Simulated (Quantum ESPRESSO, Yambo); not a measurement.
# Quasiparticle gap of InS (Pnnm) in Yambo, part 3 of 3

How does a plane-wave GW calculation on InS (Pnnm) run from the first input to the gap?

Quantum ESPRESSO 7.5 and Yambo 5.3.0; LDA and many-body steps on it, plane waves. Known limits of the many-body steps: not at the basis limit; no spin-orbit coupling; coarse k mesh.

So far. Step 3 (Bands along the symmetry lines): The gap is 0.512 eV, −0.410 eV from the run before at this level. Step 4 (Empty states on the mesh, 4×1×4 mesh, 250 bands): On this mesh the gap is 1.440 eV. The earlier step found 0.922 eV, so this mesh misses an edge.

The database entry behind the starting cell differs from later determinations by our own check (old, unrefined inner coordinates), so it need not match the best structure at ambient conditions.

## (6) Screening and self-energy, 4×1×4 mesh, 250 bands, screening to 115.6 eV

Now the one-shot GW correction: screening in the RPA, then the self-energy of the levels asked for.

This step: G0W0 on LDA, plane waves, norm-conserving pseudopotentials.

The input, gw1.in:

```
HF_and_locXC
gw0
dyson
ppa
em1d
rim_cut
RandQpts= 1000000
RandGvec= 1 RL
EXXRLvcs= 80 Ry
VXCRLvcs= 320 Ry
Chimod= "HARTREE"
% BndsRnXp
 1 | 250 |
%
NGsBlkXp= 8.5 Ry
% LongDrXp
 1 | 1 | 1 |
%
% GbndRnge
 1 | 250 |
%
DysSolver= "n"
ExtendOut
PPAPntXp= 27.21138 eV
% QPkrange
 1 | 9 | 45 | 60 |
%
```

Command:

```bash
> OMP_NUM_THREADS=1 mpirun -n 4 yambo -F gw1.in -J gw1 -C gw1 > gw1.log
```

Log:

```text
 Yambo, version 5.3.0

 [02] CORE Variables Setup
 =========================

  [... cell, symmetries and grids as in the set-up ...]

  [02.05] Energies & Occupations
  ==============================

  [X] === General ===
  [X] Electronic Temperature                        :  0.000000  0.000000 [eV K]
  [X] Bosonic    Temperature                        :  0.000000  0.000000 [eV K]
  [X] Finite Temperature mode                       : no
  [X] El. density                                   :  0.57973E+24 [cm-3]
  [X] Fermi Level                                   :  8.619364 [eV]

  [X] === Gaps and Widths ===
  [X] Conduction Band Min                           :  1.440231 [eV]
  [X] Valence Band Max                              :  0.000000 [eV]
  [X] Filled Bands                                  :   54
  [X] Empty Bands                                   :   55  250
  [X] Direct Gap                                    :  2.051053 [eV]
  [X] Direct Gap localized at k                     :   7
  [X] Indirect Gap                                  :  1.440231 [eV]
  [X] Indirect Gap between kpts                     :   7   1
  [X] Last valence band width                       :  1.701791 [eV]
  [X] 1st conduction band width                     :  1.155914 [eV]

 [03] Transferred momenta grid and indexing
 ==========================================

 IBZ Q-points                                      :   9
 BZ  Q-points                                      :  16

 K/Q-points units:
 rlu = crystal or reduced units; cc = cartesian coordinates; iku = interal k-units

 Q [1]          [rlu]:  0.000000  0.000000  0.000000
 Q [2]          [rlu]:  0.000000  0.000000  0.250000
 Q [3]          [rlu]:  0.000000  0.000000 -0.500000
 Q [4]          [rlu]:  0.250000  0.000000  0.000000
 Q [5]          [rlu]:  0.250000  0.000000  0.250000
 Q [6]          [rlu]:  0.250000  0.000000 -0.500000
 Q [7]          [rlu]: -0.500000  0.000000  0.000000
 Q [8]          [rlu]: -0.500000  0.000000  0.250000
 Q [9]          [rlu]: -0.500000  0.000000 -0.500000

 [04] Coloumb potential Random Integration (RIM)
 ===============================================

  [04.01] RIM initialization
  ==========================

  * Diagonal components only detected *

  8 x (sBL volume)        :  0.098655 [a.u.]
  sBZ random points       :  1000000
  Points outside the sBZ  :   7992674
  RL volume               :  0.197309 [a.u.]
  Integrated volume       :  0.197490 [a.u.]

  [04.02] RIM integrals
  =====================

  Gamma point sphere radius             :  0.083815 [a.u.]
  Points outside the sphere             :   799918
  [Int_sBZ(q=0) 1/q^2]*(Vol_sBZ)^(-1/3) =:  7.494315
                                 should be <:  7.795600

  Summary of Coulomb integrals for non-metallic bands |Q|[au] RIM/Bare

  Q [1] 0.100000E-4 0.961352 * Q [4] 0.187087 0.896424
  Q [2] 0.210972 0.971928 * Q [5] 0.281977 0.985922
  Q [7] 0.374175 0.976995 * Q [3] 0.421944 0.998697
  Q [8] 0.429553 0.988643 * Q [6] 0.461561 0.998054
  Q [9] 0.563954 0.997283

 [05] Dipoles
 ============

  [05.01] Setup: observables and procedures
  =========================================

  [WARNING] [x,Vnl] slows the Dipoles computation. To neglect it rename the ns.kb_pp file

 [06] Dynamic Dielectric Matrix (PPA)
 ====================================

 [WR./gw1//ndb.pp]---------------------------------------------------------------
  Brillouin Zone Q/K grids (IBZ/BZ)                :   9  16   9  16
  RL vectors                                       :  18075 [WF]
  Coulomb cutoff potential                         : none
  Electronic Temperature                           :  0.000000 [K]
  Bosonic    Temperature                           :  0.000000 [K]
  PPA    diel. fun.  energies                      : Slater exchange(X)+Perdew & Wang(C)
  wavefunctions                                    : Slater exchange(X)+Perdew & Wang(C)
  Global Gauge                                     : length
  X matrix size                                    :   495
  X band range                                     :    1  250
  X e/h energy range                               : -1.000000 -1.000000 [eV]
  X Time ordering                                  : R
  X Hxc Kernel                                     : HARTREE
  X Drude frequency                                :  0.000000  0.000000
  X poles                                          :  100.0000 [o/o]
  RL vectors in the sum                            :  18075
  [r,Vnl] included                                 : yes
  Field direction                                  :  0.577350E-5  0.577350E-5  0.577350E-5
  BZ energy Double Grid                            : no
  BZ energy DbGd points                            : 0
  BZ Q point size factor                           : -1.000000
  X Optical Averaged directions                    : none

 [07] Local Exchange-Correlation + Non-Local Fock
 ================================================

 [VXC] Plane waves :  121399
 [EXS] Plane waves :  15187

 QP @ state[ 1 ] K range:   1   9
 QP @ state[ 1 ] b range:   45   60

 [xc] Functional : Slater exchange(X)+Perdew & Wang(C)
 [xc] LIBXC used to calculate xc functional
  PP Number of Atomic Species                      :  2
  NLCC RL compoments                               :  121399
  PP Number of Atomic Species                      :  2
  NLCC RL compoments                               :  121399

 [xc] E_xc :  -73.85334 [Ha]
      E_xc :  -147.7067 [Ry]

  Local XC kind (lXC) : Slater exchange(X)+Perdew & Wang(C)
  Non-Local XC kind (nlXC) : Hartree-Fock

  Corrections @ K [1] :  [eV]
 <45|nlXC|45> = -15.29814 -0.35715E-17 <45|lXC|45> = -12.14065  0.21833E-21
 <46|nlXC|46> = -15.61490  0.50427E-17 <46|lXC|46> = -12.54725 -0.94408E-16
 <47|nlXC|47> = -15.20101 -0.52164E-17 <47|lXC|47> = -12.78066 -0.18882E-15
 <48|nlXC|48> = -15.64293 -0.15560E-18 <48|lXC|48> = -12.85661  0.18882E-15
 <49|nlXC|49> = -14.42917  0.17330E-16 <49|lXC|49> = -11.96728  0.37763E-15
 <50|nlXC|50> = -15.88207 -0.74183E-17 <50|lXC|50> = -12.93830 -0.12334E-23
 <51|nlXC|51> = -15.78924  0.11605E-16 <51|lXC|51> = -13.04714 -0.94408E-16
 <52|nlXC|52> = -15.46949 -0.10575E-16 <52|lXC|52> = -12.90599  0.18882E-15
 <53|nlXC|53> = -16.04827 -0.34165E-17 <53|lXC|53> = -13.45998 -0.23713E-24
 <54|nlXC|54> = -14.60893  0.33595E-17 <54|lXC|54> = -12.90389  0.41018E-20
[...]
Corrections @ K [2] :  [eV]
[...]
Corrections @ K [3] :  [eV]
[...]
Corrections @ K [4] :  [eV]
[...]
Corrections @ K [5] :  [eV]
[...]
[... 3 further k-points ...]
  Corrections @ K [9] :  [eV]
[...]
<56|nlXC|56> = -9.534510  0.37276E-18 <56|lXC|56> = -13.48361 -0.69546E-21
 <57|nlXC|57> = -5.925081 -0.28870E-18 <57|lXC|57> = -10.44372 -0.23600E-16
 <58|nlXC|58> = -5.925080 -0.68390E-18 <58|lXC|58> = -10.44371 -0.70806E-16
 <59|nlXC|59> = -6.911888 -0.18286E-17 <59|lXC|59> = -11.52444 -0.14161E-15
 <60|nlXC|60> = -6.911886 -0.16894E-17 <60|lXC|60> = -11.52444  0.23602E-16

  [07.01] Hartree-Fock occupations report
  =======================================

  [Hartree-Fock] === General ===
  [Hartree-Fock] Electronic Temperature             :  0.000000  0.000000 [eV K]
  [Hartree-Fock] Bosonic    Temperature             :  0.000000  0.000000 [eV K]
  [Hartree-Fock] Finite Temperature mode            : no
  [Hartree-Fock] El. density                        :  0.57973E+24 [cm-3]
  [Hartree-Fock] Fermi Level                        :  8.619364 [eV]

  [Hartree-Fock] === Gaps and Widths ===
  [Hartree-Fock] Conduction Band Min                :  5.150061 [eV]
  [Hartree-Fock] Valence Band Max                   : -1.056496 [eV]
  [Hartree-Fock] Filled Bands                       :   54
  [Hartree-Fock] Empty Bands                        :   55  250
  [Hartree-Fock] Direct Gap                         :  6.997939 [eV]
  [Hartree-Fock] Direct Gap localized at k          :   7
  [Hartree-Fock] Indirect Gap                       :  6.206557 [eV]
  [Hartree-Fock] Indirect Gap between kpts          :   7   1
  [Hartree-Fock] Last valence band width            :  3.083571 [eV]
  [Hartree-Fock] 1st conduction band width          :  1.749807 [eV]

 [08] Dyson equation: Newton solver
 ==================================

  [08.01] G0W0 (W PPA)
  ====================

  [  GW  ] Bands range     :    1  250
  [GW/PPA] G damping       :  0.100000 [eV]

  QP @ state[ 1 ] K range:   1   9
  QP @ state[ 1 ] b range:   45   60

   Sc/G bands                                       :    1  250
   Sc/G damping                                     :  0.100000 ev
   Sc bands terminator                              : no
   Sx RL components                                 :  15187

   QP @ state[ 1 ] K range                          :   1   9
   QP @ state[ 1 ] b range                          :   45   60
   GF energies kind                                 : Slater exchange(X)+Perdew & Wang(C)
   GF WF`s kind                                     : Slater exchange(X)+Perdew & Wang(C)
   Xs energies kind                                 : Slater exchange(X)+Perdew & Wang(C)
   Xs WF`s kind                                     : Slater exchange(X)+Perdew & Wang(C)

 [11] Game Over & Game summary
```

Hardware: 4 MPI ranks of Arm Neoverse V1, shared host.

Numbers from this step:

| Property | Result |
| --- | --- |
| G0W0 gap on the mesh | 2.229 eV |
| starting gap on the mesh | 1.440 eV |
| k of the valence top | -0.5, 0, 0 |
| k of the conduction bottom | 0, 0, 0 |
| least direct G0W0 gap on the computed points | 2.813 eV |
| Z at the valence top | 0.7938 |
| Z at the conduction bottom | 0.7975 |

The gap on the mesh goes from 1.44 eV to 2.23 eV, a correction of +0.79 eV. The start differs from the 0.92 eV found before because the two sample other k points.

Limits: finite bands, cutoff and mesh; no spin-orbit coupling; coarse k mesh. v1 is the top filled band, c1 the lowest empty one. Levels before and after the correction, in eV, zero at the valence-band top of each column:

```csv
,conduction bottom,valence top
Kohn-Sham,1.44,0.00
G0W0,2.23,0.00
```

|  | level | energy (eV) |
| --- | --- | --- |
| Kohn-Sham | Γ v3 | -1.016 |
| Kohn-Sham | Γ v2 | -0.897 |
| Kohn-Sham | Γ v1 | -0.672 |
| Kohn-Sham | Γ c1 | 1.440 |
| Kohn-Sham | Γ c2 | 2.591 |
| Kohn-Sham | Γ c3 | 3.350 |
| Kohn-Sham | (-0.5 0 0) v3 | -0.494 |
| Kohn-Sham | (-0.5 0 0) v2-v1 | 0.000 |
| Kohn-Sham | (-0.5 0 0) c1-c2 | 2.051 |
| Kohn-Sham | (-0.5 0 0) c3 | 3.277 |
| G0W0 | Γ v3 | -1.278 |
| G0W0 | Γ v2 | -1.138 |
| G0W0 | Γ v1 | -0.747 |
| G0W0 | Γ c1 | 2.229 |
| G0W0 | Γ c2 | 3.301 |
| G0W0 | Γ c3 | 4.088 |
| G0W0 | (-0.5 0 0) v3 | -0.700 |
| G0W0 | (-0.5 0 0) v2-v1 | 0.000 |
| G0W0 | (-0.5 0 0) c1-c2 | 2.813 |
| G0W0 | (-0.5 0 0) c3 | 4.162 |

## (7) Where the time went

Times are wall times on the hardware named with each run, good to a factor of about two.

| step | time | memory (GiB) |
| --- | --- | --- |
| ground state | 3 min | 1.2 |
| bands along the symmetry lines | 2.1 min | 0.72 |
| empty states on the mesh | 2.3 min | 1.6 |

## (8) Results

```json
{
 "LDA gap": "0.51 eV, indirect",
 "G0W0 gap on the mesh": "2.23 eV",
 "G0W0 gap over the zone (rigid shift)": "1.30 eV",
 "GW settings": "4×1×4 mesh, 250 bands, screening to 115.6 eV, Godby-Needs plasmon pole",
 "known limits": "not at the basis limit; no spin-orbit coupling; coarse k mesh"
}
```

What this shows: G0W0 moves the gap on the mesh from 1.44 eV to 2.23 eV (+0.79 eV), with Z of 0.79 and 0.80 at the edges. The mesh misses the band edges by 0.93 eV in all; a rigid shift gives 1.30 eV for the zone. The dearest step here is «screening and self-energy». Bands and cutoff are finite, so the gap is not at the basis limit. The miss can reach some tenths of an eV and take either sign; the mesh is an error of its own. A denser mesh or path gives a starting gap of 0.51 eV: the GW mesh misses a band edge, so its gaps are not the fundamental one. The 4×1×4 mesh is coarse for this cell, which bears on the long-range parts of exchange and screening. The many-body steps are scalar-relativistic: spin-orbit coupling is not in them.

[Paths, hosts, dates, memory and timing lines, banners, echoed tables and standing remarks are left out of the program output.]

[Logs are printed without paths, hosts, clocks, repeated set-up lines and the standing remarks that a program may print on its own settings, such as how far it seeks lower states.]

[Runs of the session that timed out or met a known fault of the program may be left out.]

[Hosts, paths, dates, database ids (printed as entryN), source tags and the programs' standing remarks are cut or masked in the printed files.]
